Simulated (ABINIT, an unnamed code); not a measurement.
Two runs on Mg2Ge (Fm-3m).

The database entry behind the starting cell differs from later determinations by our own check (0.1 to 0.3 % short, probably kX units), so it need not match the best structure at ambient conditions.

It takes space group Fm-3m (No. 225, cubic). Conventional cell: a = 6.378 Å, b = 6.378 Å, c = 6.378 Å, α = 90.00°, β = 90.00°, γ = 90.00°. Nearest to Mg lie 4 Ge at 2.76 Å. Ge has 8 Mg at 2.76 Å nearest. Farther neighbours are not listed.

```
Mg Ge
1.0
     0.00000    3.18900    3.18900
     3.18900    0.00000    3.18900
     3.18900    3.18900    0.00000
Mg Ge
2 1
Cartesian
  1.5945 1.5945 1.5945
  4.7835 4.7835 4.7835
  0.0000 0.0000 0.0000
```

The cell and positions come from the Crystallography Open Database and are kept as given unless a step says otherwise.

The first (ABINIT, G0W0 on PBE, norm-conserving files, 4×4×4 mesh, 190 bands, screening to 176.9 eV, Godby-Needs plasmon pole) moved the gap on the mesh from 0.13 eV to 0.48 eV.

Q: What gap does the second give (ABINIT, G0W0 on PBE, norm-conserving files, 4×4×4 mesh, 437 bands, screening to 272.1 eV, Godby-Needs plasmon pole)?

0.55 eV, that is +0.07 eV from the first. More bands and a higher cutoff deepen the correlation part, unequally for the two edges.

In the G0W0 run levels were corrected at 2 k points alone, so a gap called «on the mesh» is the least over those, and an edge elsewhere would be missed.

The 4×4×4 mesh is coarse for this cell, which bears on the long-range parts of exchange and screening.

Measured cost of this study's runs, whether or not they are used above (ABINIT, PBE, Mg2Ge, 3 atoms, cutoff 56 Ha), all on 8 MPI ranks of Arm Neoverse V1, shared host:

| run | k-mesh | bands | screening cutoff | frequencies | wall time |
| --- | --- | --- | --- | --- | --- |
| SCF | 6×6×6 | – | – | – | 24 s |
| states at fixed density | 4×4×4 | 479 | – | – | 6.1 min |
| screening | 4×4×4 | 190 | 6.5 Ha | plasmon pole | 2.5 min |
| G0W0 self-energy | 4×4×4 | 190 | 6.5 Ha | plasmon pole | 21 s |
| screening | 4×4×4 | 437 | 10 Ha | plasmon pole | 11 min |
| G0W0 self-energy | 4×4×4 | 437 | 10 Ha | plasmon pole | 2.1 min |

Each time is that of one step. Some steps read the files of earlier runs, which need not all be listed here.

[Paths, hosts, dates, memory and timing lines, banners, echoed tables and standing remarks are left out of the program output.]

[Logs are printed without paths, hosts, clocks, repeated set-up lines and the standing remarks that a program may print on its own settings, such as how far it seeks lower states.]

[Runs of the session that timed out or met a known fault of the program may be left out.]

[Hosts, paths, dates, database ids (printed as entryN), source tags and the programs' standing remarks are cut or masked in the printed files.]

[G0W0 gaps are taken among the corrected bands and points alone; a level outside them can change the order at an edge.]

[Where the unnamed code stands beside ABINIT at settings called matched, ABINIT's density can come from a denser mesh and the files from another edition; pairs whose starting gaps differed by over 0.03 eV were left out, so agreement reads better than it is.]
